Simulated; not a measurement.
# LiTaF6 (R-3): V_Li, q = 0, part 2 of 2

One charge state (0) of a vacancy in LiTaF6 (R-3), run in a cell of 64 host atoms with 1 Li taken out.

Plane-wave PAW DFT, PBEsol; relaxation and single points of a defect supercell.

So far: Starting point; Relaxing the atoms, PBEsol.

## 2. Relaxing the atoms, PBEsol (continued)

Level of this step: plane-wave PAW DFT, PBEsol; relaxation of all atoms of a defect supercell.

Relaxation path:

```csv
step,energy less that of the first step (eV),largest force component (eV/Å)
1,0.0000,2.8265
2,-0.8642,0.9447
3,-1.0300,0.1216
4,-1.0405,0.0285
5,-1.0411,0.0072
```

The atoms that moved most (Å, from the sites as typed, ahead of the random displacement, the mean shift of all atoms taken out):

```csv
atom,dx,dy,dz,length
F19,0.026,0.027,-0.022,0.044
F22,-0.026,-0.027,0.021,0.043
F30,0.015,0.011,-0.037,0.041
F46,-0.031,0.021,-0.016,0.041
F43,0.031,-0.021,0.016,0.041
F27,-0.011,-0.011,0.036,0.039
F28,0.007,0.034,0.017,0.039
F29,-0.034,0.008,-0.015,0.037
```

The largest force component ends at 0.0072 eV/Å, within the tolerance of 0.02 eV/Å. The energy fell by 1.04 eV, counted from the randomly displaced start.

Neighbours of the ideal centre at the end:

```csv
atom,distance (Å)
F26,2.062
F31,2.062
F27,2.062
F30,2.066
F29,2.066
F28,2.070
Ta18,3.928
Ta49,3.928
Ta2,3.929
Ta57,3.933
Ta10,3.933
Ta41,3.937
```

## 3. Single point on the relaxed structure

The relaxed structure is kept and the sampling changed to a 2×2×2 shifted mesh. This run also reports how far each state near the gap is spread, and the spin density at the nuclei.

The sampling is now a 2×2×2 shifted mesh.

The input, q0_M1.point/input.yaml:

```yaml
crystal:
  checkpoint: "../q0_M1.relax.run"
  host: checkpoint
basis:
  ecutwfc: 420
  xc_grid: 2
hamiltonian:
  xc: pbesol
kpoints:
  mp_grid: { grid: [2, 2, 2], shift: [0.5, 0.5, 0.5] }
magnetization:
  spin_polarized: true
  initial_magnetization: 1
  spin_locking: { lock_magnetization: hard }
scf:
  occupations: { method: fermi_dirac, width: 0.01 }
  max_iter: 60
output:
  forces: true
  eigenvalues: true
  charged_corrections:
    epsilon: 2.05
    static_epsilon: 6.02
    defect_position: [0.25, 0.75, 0.75]
  eigenstates: { localisation: true }
  populations: true
  efg: {}
checkpoint:
  read: "../q0_M1.relax.run"
  write: "../q0_M1.point.run"
  compress: false
  write_wavefunctions: false
  write_every: 100000
```

On the command line:

```sh
$ dft run input.yaml --threads 4 --pin off --max-ram 7536MiB --backend cpu --events-out ev --progress --plain --runs-dir out
```

Numbers of over 12 decimals in the logs are rounded to 6 here.

The log of the run:

```text
[...]
crystal.checkpoint: the structure is that of <dir>, a `relax` run, at its step 5: its result, under pbesol at a charge of 0 e; 63 atoms read, 0 with a starting moment; crystal.structure_sha256 for this input is
Ta: output.efg is read without spin–orbit coupling, which moves field gradients at and beside such atoms by some per cent and up to a factor of two; PAW files take it under magnetization.noncollinear and magnetization.spin_orbit
[...]
Crystal: 63 atoms, lattice volume = 974.976 Å³
Basis set: ecut = 420 eV, 19063 PW (Γ), exchange–correlation on 150×150×150 points (8 copies of the dense FFT grid, shifted against one another)
Bands: 294, of which v1, the nominal top of the filled ones, is band 231 counted from 1 (230 counted from 0)
Symmetry: 1 space group operations
[...]
k-points: 4 of 8 (time reversal used)
[...]
Stability of the state it starts from, as read at its close in the collinear treatment: not read negative (Ritz values of 1 − χ₀K, real part plus size of imaginary part, from 0.91 to 1.0, by its mixing steps under no symmetry); [...]
Starting moments: Σ|m| = 1 μB on 63 of 63 sites; this step starts from the density that it was given
[...]
iter 1 solved again at ethr=3.19e-6 eV; its pass at ethr=3.10e-3 eV (dr2=1.47e-2 eV) is discarded
[...]
SCF iter  16: F=-118360.147863 eV  HF=-118360.147863 eV  |F-HF|=0.00e0  |Δ(HF+E_count)|=  1.75e-10  Δρ=1.34e-7 (↑4.76e-8 ↓1.34e-7)  dr2=2.77e-10  dr2_m=3.10e-11  M=1.000 μB ∫|m|=1.143 μB  ethr=1.00e-12  ⟨swp⟩=2.9  Hψ=4334  notcnv=0
SCF 1 converged in 16 iterations: F = -118360.147863 eV  dr2 = 2.77e-10
[...]
SCF converged after 16 iterations
[...]
Magnetization: 1.0000 μB (231.0000 up, 230.0000 down)
Absolute magnetization: 1.1432 μB (∫|ρ↑−ρ↓|, with the PAW one-centre terms)
[...]
Per-site moments (μB) at R_I (Å): [(-0.000115837, 0.834882), (-0.00307412, 0.770187), (0.019639, 0.788322), [... 60 left out ...]
Free energy (F): -118360.147863 eV
[...]
Internal energy: -118360.138320 eV  (E = F + TS)
E sigma→0 (E₀):  -118360.143092 eV
Entropy (-TS):   -0.009543 eV (-0.151 meV/atom)
Fermi energy:    -1.056741 (↑ 2.060063, ↓ -1.056760) eV
[...]
--- Forces (eV/Å), atoms counted from 1 ---
  atom   1  Li     0.00019289     0.00057088     0.00015583
  atom   2  Ta    -0.00132981     0.00092901    -0.00516606
  [... 15 atoms left out ...]
  atom  18  Ta     0.00129798    -0.00094238     0.00435703
  [... 7 atoms left out ...]
  atom  26  F     -0.00473721     0.00130967    -0.00071961
  atom  27  F      0.00154348     0.00293197    -0.00080037
  atom  28  F      0.00219451    -0.00448038    -0.00167087
  atom  29  F      0.00451968    -0.00065858     0.00117033
  atom  30  F     -0.00400724    -0.00397203     0.00178443
  atom  31  F     -0.00184957     0.00570806     0.00087048
  [... 17 atoms left out ...]
  atom  49  Ta     0.00253488     0.00134411    -0.00403492
  [... 7 atoms left out ...]
  atom  57  Ta     0.00145632     0.00146382     0.00360595
  [... 6 atoms left out ...]
  max |Σ_I F_I| component: 4.06e-6 eV/Å
--- PAW observables at the nuclei: V_zz in 10²¹ V/m², potentials from the cell's mean, atoms counted from 1 ---
  [... 2 lines on atoms farther from the defect left out ...]
  atom   2  Ta V_zz =    -7.451398   η = 0.0187   by run symmetry: allowed
            electrostatic potential = -14478.011233 V   contact ρ = 8144227.545116 e/Å³   contact ρ_s (e/Å³): all electrons -0.169973, valence -0.173213
  [... 30 lines on atoms farther from the defect left out ...]
  atom  18  Ta V_zz =    -7.465412   η = 0.0145   by run symmetry: allowed
[...]
atom  26  F  V_zz =    +1.015972   η = 0.0225   by run symmetry: allowed
[...]
atom  27  F  V_zz =    +1.016753   η = 0.0323   by run symmetry: allowed
[...]
atom  28  F  V_zz =    +1.026060   η = 0.0235   by run symmetry: allowed
[...]
atom  29  F  V_zz =    +1.018853   η = 0.0242   by run symmetry: allowed
[...]
atom  30  F  V_zz =    +1.019223   η = 0.0310   by run symmetry: allowed
[...]
atom  31  F  V_zz =    +1.021490   η = 0.0242   by run symmetry: allowed
[...]
atom  49  Ta V_zz =    -7.453643   η = 0.0214   by run symmetry: allowed
[...]
atom  57  Ta V_zz =    -7.467003   η = 0.0153   by run symmetry: allowed
[...]
--- Band table (eV; the first three rows and the last of 8) ---
[...]
[... further k-points left out ...]
--- Löwdin populations: 63 sites ---
  site symbol       q [e]    m [muB]
     0     Li      2.2408    -0.0003
     1     Ta     10.9242    -0.0109
  [... 15 atoms left out ...]
    17     Ta     10.9242    -0.0109
  [... 7 atoms left out ...]
    25      F      7.3376     0.0546
    26      F      7.3377     0.0545
    27      F      7.3378     0.0543
    28      F      7.3377     0.0547
    29      F      7.3378     0.0544
    30      F      7.3377     0.0543
  [... 17 atoms left out ...]
    48     Ta     10.9242    -0.0109
  [... 7 atoms left out ...]
    56     Ta     10.9242    -0.0109
  [... 6 atoms left out ...]
  spilling = 0.003803 (of n_electrons = 461.000000)
```

Run time: 3.9 min. Hardware: 4 threads of Arm Neoverse V1, shared host; peak memory 5.4 GiB.

Under PBEsol at a 2×2×2 shifted mesh the largest force component on this structure is 0.01 eV/Å.

States next to the filling edge at the first k-point, on the run's own zero (eigenstates.tsv). The participation number counts the atoms that a state is spread over, of 63; bands count from 0.

```csv
spin,band,energy (eV),occupation,participation,largest share on,share
down,224,-1.194,1.00,33.8,F27,0.05
down,225,-1.159,1.00,24.5,F44,0.06
down,226,-1.159,1.00,25.1,F50,0.07
down,227,-1.154,1.00,31.5,F14,0.05
down,228,-1.052,0.38,24.5,F27,0.07
down,229,-1.052,0.37,24.3,F29,0.07
down,230,-1.047,0.27,31.1,F27,0.05
down,231,5.251,0.00,16.5,Ta33,0.13
down,232,5.258,0.00,13.5,Ta33,0.14
down,233,5.258,0.00,13.2,Ta33,0.14
down,234,5.277,0.00,16.5,Ta49,0.10
up,225,-1.169,1.00,23.9,F44,0.06
up,226,-1.168,1.00,24.7,F50,0.07
up,227,-1.165,1.00,31.7,F14,0.05
up,228,-1.138,1.00,24.9,F27,0.06
up,229,-1.137,1.00,25.3,F28,0.07
up,230,-1.132,1.00,32.8,F28,0.05
up,231,5.251,0.00,16.5,Ta33,0.13
up,232,5.259,0.00,13.5,Ta33,0.14
up,233,5.259,0.00,13.2,Ta33,0.14
up,234,5.278,0.00,16.5,Ta49,0.10
up,235,5.335,0.00,9.8,Ta25,0.21
```

Löwdin populations of the atoms near the centre, and their excess over far atoms of the same element, which can also hold differences between inequivalent host sites (the log counts sites from 0):

```csv
atom,distance from the centre (Å),electrons,excess
F26,2.06,7.338,-0.097
F31,2.06,7.338,-0.097
F27,2.06,7.338,-0.097
F30,2.07,7.338,-0.097
F29,2.07,7.338,-0.097
F28,2.07,7.338,-0.097
Ta18,3.93,10.924,0.002
Ta49,3.93,10.924,0.002
```

The largest moments in the atoms' spheres: F29 0.05, F26 0.05, F27 0.05, F30 0.05, F31 0.05, F28 0.05 μB.

Contact couplings A = (2/3) μ0 ge μB gN μN ρs / (2S h), for each element's most abundant magnetic isotope:

```csv
atom,isotope,distance from the centre (Å),contact spin density (e/Å³),A (MHz)
Ta49,181Ta,3.93,-0.170,-13.7
Ta10,181Ta,3.93,-0.170,-13.7
Ta57,181Ta,3.93,-0.170,-13.7
Ta2,181Ta,3.93,-0.170,-13.7
Ta41,181Ta,3.94,-0.170,-13.6
Ta18,181Ta,3.93,-0.169,-13.6
F35,19F,5.86,0.00595,3.7
F29,19F,2.07,0.00594,3.7
F37,19F,5.86,0.00593,3.7
F26,19F,2.06,0.00593,3.7
```

From the caveats of place-levels on the PBEsol run of this state at a 2×2×2 shifted mesh, each cut to its opening words:

- charge 0 (1 μB): its alignment with the host at atomic sites is doubtful: the mean over the far sites moves by +0.0627 eV from their farther parts to their nearer, more than [...]

## 4. Results

```yaml
charge: 0
total_moment: 1.00 μB, locked in the input
energy_gained_in_the_first_finished_relaxation_of_this_state_as_set_up: 1.04 eV, from the randomly displaced start
largest_displacement_from_the_ideal_sites: 0.04 Å
atoms_nearest_to_the_centre: F 2.06, F 2.06, F 2.06, F 2.07, F 2.07, F 2.07 Å
states_at_the_filling_edge: filled in part
largest_moment_in_an_atom_s_sphere: 0.05 μB on F29; 5 others come within a tenth of that
```

**Reading.** At charge 0 the cell relaxes by 1.04 eV from its start (a figure that depends in part on that start) in its first finished relaxation; after the last one (PBEsol) atoms stand up to 0.04 Å from the ideal sites. place-levels (PBEsol) holds charge 0 at 1 μB, and puts (+1/0) at 0.00 eV (with band filling) and (0/−1) at 0.42 eV above the valence top, with a gap of 6.35 eV. The energy fell by 1.041 eV from the randomly displaced start; against the sites as typed, F19 ends farthest off, by 0.04 Å, once the mean shift is taken out. Under PBEsol at a 2×2×2 shifted mesh, some levels at the filling edge are filled in part, under a smearing of 0.01 eV. Under PBEsol the spin or a carrier reads as spread out; as far as it is, those hyperfine couplings shrink as the cell grows and aren't those of a centre alone. Keep in mind: PBEsol makes the gap too small and tends to spread out bound carriers; spin–orbit coupling, which can matter with heavy atoms, is left out.

[Logs are printed without paths, hosts, clocks, repeated set-up lines and the standing remarks that a program may print on its own settings, such as how far it seeks lower states.]

[Hosts, paths, dates, database ids (printed as entryN), source tags and the programs' standing remarks are cut or masked in the printed files.]

[A defect's name tells the site on which it was built; relaxed atoms can leave that site.]

[For some hosts the program warned that the k-mesh of the response run may be too coarse for force constants and the static dielectric constant; such warnings are not shown here.]
